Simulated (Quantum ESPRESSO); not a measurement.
# CaO (Lime): zone-centre phonons

Which modes does CaO (Lime) have at the zone centre?

Program: Quantum ESPRESSO 7.5. Level of theory: DFT LDA, scalar-relativistic, plane waves, PseudoDojo norm-conserving pseudopotentials. Results are calculated unless marked as measured.

Report form: the programs' logs are mostly left out.

### Step 1. Set-up

The structure is cubic, space group Fm-3m (No. 225). Conventional cell: a = 4.813 Å, b = 4.813 Å, c = 4.813 Å, α = 90.00°, β = 90.00°, γ = 90.00°. Ca has 6 O at 2.41 Å nearest. O has 6 Ca at 2.41 Å nearest. Farther neighbours and most contacts between anions are not listed.

### Step 2. A probe with smearing

Before anything dear is run, a loose run with smearing shows whether this is a metal and how far the cell is from rest.

probe.in reads:

```
&CONTROL
  calculation = 'scf'
  prefix      = 'x'
  outdir      = './tmp'
  pseudo_dir  = './pseudo'
  tprnfor     = .true.
  tstress     = .true.
  verbosity   = 'high'
/
&SYSTEM
  ibrav       = 2
  celldm(1)   = 9.09525184
  nat         = 2
  ntyp        = 2
  ecutwfc     = 92.0
  occupations = 'smearing'
  smearing    = 'gaussian'
  degauss     = 0.01
/
&ELECTRONS
  conv_thr         = 1.0d-07
  mixing_beta      = 0.7
  electron_maxstep = 100
/
ATOMIC_SPECIES
 Ca     40.0780  Ca.upf
 O      15.9990  O.upf
ATOMIC_POSITIONS crystal
 Ca     0.000000000   0.000000000   0.000000000
 O      0.500000000   0.500000000   0.500000000
K_POINTS automatic
 6 6 6 0 0 0
```

Started as:

```
OMP_NUM_THREADS=1 mpirun -n 4 pw.x -nk 4 -in probe.in > probe.out
```

The job ended after 2.5 s (4 MPI ranks of Arm Neoverse V2, shared host).

This step gave:

```
volume per atom   : 13.94 Å³
pressure          : -7.598 GPa
gap on the k-mesh : 3.494 eV
```

A gap of 3.5 eV opens on this mesh, so the crystal is taken as an insulator; the start stands at -7.6 GPa.

### Step 3. Relaxation

The relaxation runs at a cutoff a fifth above that of the response, since stress converges more slowly with the basis than frequencies do. Forces and stress are brought to rest with tight thresholds.

relax.in reads:

```
&CONTROL
  calculation   = 'vc-relax'
  prefix        = 'x'
  outdir        = './tmp'
  pseudo_dir    = './pseudo'
  tprnfor       = .true.
  tstress       = .true.
  forc_conv_thr = 2.0d-05
  etot_conv_thr = 1.0d-07
  nstep         = 40
/
&SYSTEM
  ibrav       = 2
  celldm(1)   = 9.09525184
  nat         = 2
  ntyp        = 2
  ecutwfc     = 110
  occupations = 'fixed'
  nbnd        = 10
/
&ELECTRONS
  conv_thr         = 1.0d-11
  mixing_beta      = 0.7
  electron_maxstep = 100
/
&IONS
/
&CELL
  press_conv_thr = 0.2
/
ATOMIC_SPECIES
 Ca     40.0780  Ca.upf
 O      15.9990  O.upf
ATOMIC_POSITIONS crystal
 Ca     0.000000000   0.000000000   0.000000000
 O      0.500000000   0.500000000   0.500000000
K_POINTS automatic
 8 8 8 0 0 0
```

Started as:

```
OMP_NUM_THREADS=1 mpirun -n 4 pw.x -nk 4 -in relax.in > relax.out
```

Run time: 35 s. Hardware: 4 MPI ranks.

Relaxation path:

| step | energy less that of the first step (eV) | largest force (eV/Å) | pressure (GPa) | volume (Å³) |
| --- | --- | --- | --- | --- |
| 1 | 0.0000 | 0.0000 | -7.62 | 27.87 |
| 2 | -0.0378 | 0.0000 | -3.57 | 26.80 |
| 3 | -0.0466 | 0.0000 | 0.49 | 25.93 |
| 4 | -0.0468 | 0.0000 | -0.03 | 26.03 |
| 5 | -0.0468 | 0.0000 | 0.00 | 26.02 |
| 6 | -0.0468 | 0.0000 | 0.00 | 26.02 |

```
conventional cell, symmetrised  before  after  change
                         a (Å)   4.813  4.704  -2.3 %
                         b (Å)   4.813  4.704  -2.3 %
                         c (Å)   4.813  4.704  -2.3 %
              volume (Å³/atom)   13.94  13.01  -6.6 %
```

The relaxed structure:

```xyz
2
Lattice="-2.3521 0.0000 2.3521 0.0000 2.3521 2.3521 -2.3521 2.3521 0.0000" Properties=species:S:1:pos:R:3 pbc="T T T"
Ca    0.0000    0.0000    0.0000
O    -2.3521    2.3521    2.3521
```

The last row of the table of steps is pw.x's closing run on a basis chosen anew for the final cell, so its energy can jump.

Read from the output:

- volume per atom: 13.01 Å³
- pressure: 0 GPa
- gap on the k-mesh: 3.454 eV

The volume changes by -6.6 % from the cell with which this run began.

### Step 4. Ground state

The response is built on this ground state, so it is converged far tighter than an energy would need. With a gap, occupations are fixed, which also allows the response to an electric field.

scf.in reads:

```
&CONTROL
  calculation = 'scf'
  prefix      = 'x'
  outdir      = './tmp'
  pseudo_dir  = './pseudo'
  tprnfor     = .true.
  tstress     = .true.
/
&SYSTEM
  ibrav       = 2
  celldm(1)   = 8.8895108
  nat         = 2
  ntyp        = 2
  ecutwfc     = 92.0
  occupations = 'fixed'
  nbnd        = 10
/
&ELECTRONS
  conv_thr         = 1.0d-12
  mixing_beta      = 0.7
  electron_maxstep = 100
/
ATOMIC_SPECIES
 Ca     40.0780  Ca.upf
 O      15.9990  O.upf
ATOMIC_POSITIONS crystal
 Ca     0.000000000   0.000000000   0.000000000
 O      0.500000000   0.500000000   0.500000000
K_POINTS automatic
 8 8 8 0 0 0
```

Started as:

```
OMP_NUM_THREADS=1 mpirun -n 4 pw.x -nk 4 -in scf.in > scf.out
```

It took 5.7 s on 4 MPI ranks; 23 s of CPU time.

This step gave:

- pressure: -0.001 GPa

The cell stands at -0.001 GPa, close enough for phonons.

### Step 5. Linear response at Γ

At q = 0 one unit cell holds all displacements; symmetry groups them into irreducible representations that are solved one by one. The response to a field gives ε∞ and the Born charges, which polar modes need.

ph.in reads:

```
phonons
&INPUTPH
  prefix = 'x'
  outdir = './tmp'
  fildyn = 'g.dyn'
  tr2_ph = 1.0d-18
  epsil  = .true.
/
0.000000000000 0.000000000000 0.000000000000
```

Started as:

```
OMP_NUM_THREADS=1 mpirun -n 4 ph.x -nk 4 -in ph.in > ph.out
```

Elapsed: 66 s, on 4 MPI ranks.

This step gave:

| Property | Result |
| --- | --- |
| miss of the charge sum rule | 1.50e-4 e |
| largest acoustic frequency at the zone centre before the sum rule | -0.76 cm⁻¹ |
| highest optical zone-centre mode (no LO-TO term) | 290.9 cm⁻¹ |
| lowest optical zone-centre mode | 290.9 cm⁻¹ |
| mean high-frequency dielectric constant | 3.869 |
| largest Born charge in size (third of the trace) | 2.379 e |

Born charge (rows field, columns displacement), before the sum rule (e), principal values of the symmetric part by kind of site:

| atom | atoms with these values | low | middle | high | mean |
| --- | --- | --- | --- | --- | --- |
| Ca1 | 1 | 2.38 | 2.38 | 2.38 | 2.38 |
| O2 | 1 | -2.38 | -2.38 | -2.38 | -2.38 |

In full for O2:

```
-2.38  0.00  0.00
 0.00 -2.38  0.00
 0.00  0.00 -2.38
```

High-frequency dielectric tensor:

```
3.87 0.00 0.00
0.00 3.87 0.00
0.00 0.00 3.87
```

The acoustic modes at Γ come out as far as 0.8 cm⁻¹ from zero, where they should vanish, a small numerical error; the Born charges miss their sum rule by 1.5e-4 e, which is good.

### Step 6. Zone-centre analysis

A rigid shift of the crystal must cost nothing, but grids and finite bases break this; the acoustic sum rule is imposed before the matrix is diagonalised again. With Born charges the intensities follow, and the static dielectric tensor.

dynmat.in reads:

```
&INPUT
  fildyn = 'g.dyn'
  asr    = 'simple'
  fileig = 'dynmat.eig'
  lperm  = .true.
/
```

Started as:

```
dynmat.x -in dynmat.in > dynmat.out
```

It took 0.47 s on 1 thread.

Numbers from this step:

```yaml
mean_static_dielectric_constant: 14.93
```

Unit eigenvectors of the mass-weighted matrix after the sum rule; no LO-TO term. Modes at Γ, with each element's share of the kinetic energy:

```
mode  frequency (cm⁻¹)  symmetry  Ca %  O %
   1               0.0  acoustic    71   29
   2               0.0  acoustic    71   29
   3               0.0  acoustic    71   29
   4             290.9       T1u    29   71
   5             290.9       T1u    29   71
   6             290.9       T1u    29   71
```

Displacements in mode 5 (290.9 cm⁻¹), the largest set to 1:
```
Ca1  0.00  0.00 -0.40
O2   0.00  0.00  1.00
```

Degenerate modes summed, no LO-TO term. Infrared lines, with heights relative to the strongest:

```
position (cm⁻¹)  lines merged  label  IR intensity, relative
            291             3    T1u                     100
```

Static dielectric tensor (ions relaxed, fixed cell):

```
14.93  0.00  0.00
 0.00 14.93  0.00
 0.00  0.00 14.93
```

The rule moves no optical mode by more than 0.1 cm⁻¹.

### Step 7. The LO-TO splitting (1 0 0)

A longitudinal polar mode sets up a macroscopic field that stiffens it; the term hangs on the direction from which q goes to zero.

dynmat.in reads:

```
&INPUT
  fildyn = 'g.dyn'
  asr    = 'simple'
  fileig = 'dynmat.eig'
  q(1)   = 1.0
  q(2)   = 0.0
  q(3)   = 0.0
/
```

Started as:

```
dynmat.x -in dynmat.in > dynmat.out
```

Wall time 0.47 s (1 thread).

This step gave:

```yaml
highest_mode_moved_by_the_lo_to_term: 571.3 cm⁻¹
```

Zone-centre frequencies as printed; negative means imaginary. Modes:

```csv
mode,frequency (cm⁻¹)
1,0
2,0
3,0
4,290.9
5,290.9
6,571.3
```

The field moves one mode, from 291 to 571 cm⁻¹; the others stay.

### Step 8. Summary of results

| Property | Result |
| --- | --- |
| space group after relaxation | Fm-3m |
| volume per atom | 13.0 Å³ |
| gap on the k-mesh | 3.45 eV |
| highest optical zone-centre mode (no LO-TO term) | 290.9 cm⁻¹ |
| highest mode moved by the LO-TO term | 571.3 cm⁻¹ |
| mean high-frequency dielectric constant | 3.87 |
| largest Born charge in size (third of the trace) | 2.38 e |
| mean static dielectric constant | 14.9 |
| imaginary optical modes at the zone centre (no q mesh in this session) | none |

In words: At the LDA level the optical modes of CaO (Lime) at the zone centre (no LO-TO term) lie at 291 cm⁻¹. Along the directions run, the highest mode that the macroscopic field moves lies at 571 cm⁻¹. Lattice motion raises the mean dielectric constant from 3.869 to 14.93. The Born charge of Ca is 2.379 e against a formal charge of +2, somewhat above it. The Lyddane-Sachs-Teller relation holds: (ωLO/ωTO)² is 3.86 and ε₀/ε∞ is 3.86. These are harmonic frequencies at zero temperature: anharmonic shifts and linewidths and thermal expansion are left out.

[Host names and launcher messages were left out of these logs when they were recorded.]

[Logs are printed without paths, hosts, clocks, repeated set-up lines and the standing remarks that a program may print on its own settings, such as how far it seeks lower states.]

[Hosts, paths, dates, database ids (printed as entryN), source tags and the programs' standing remarks are cut or masked in the printed files.]
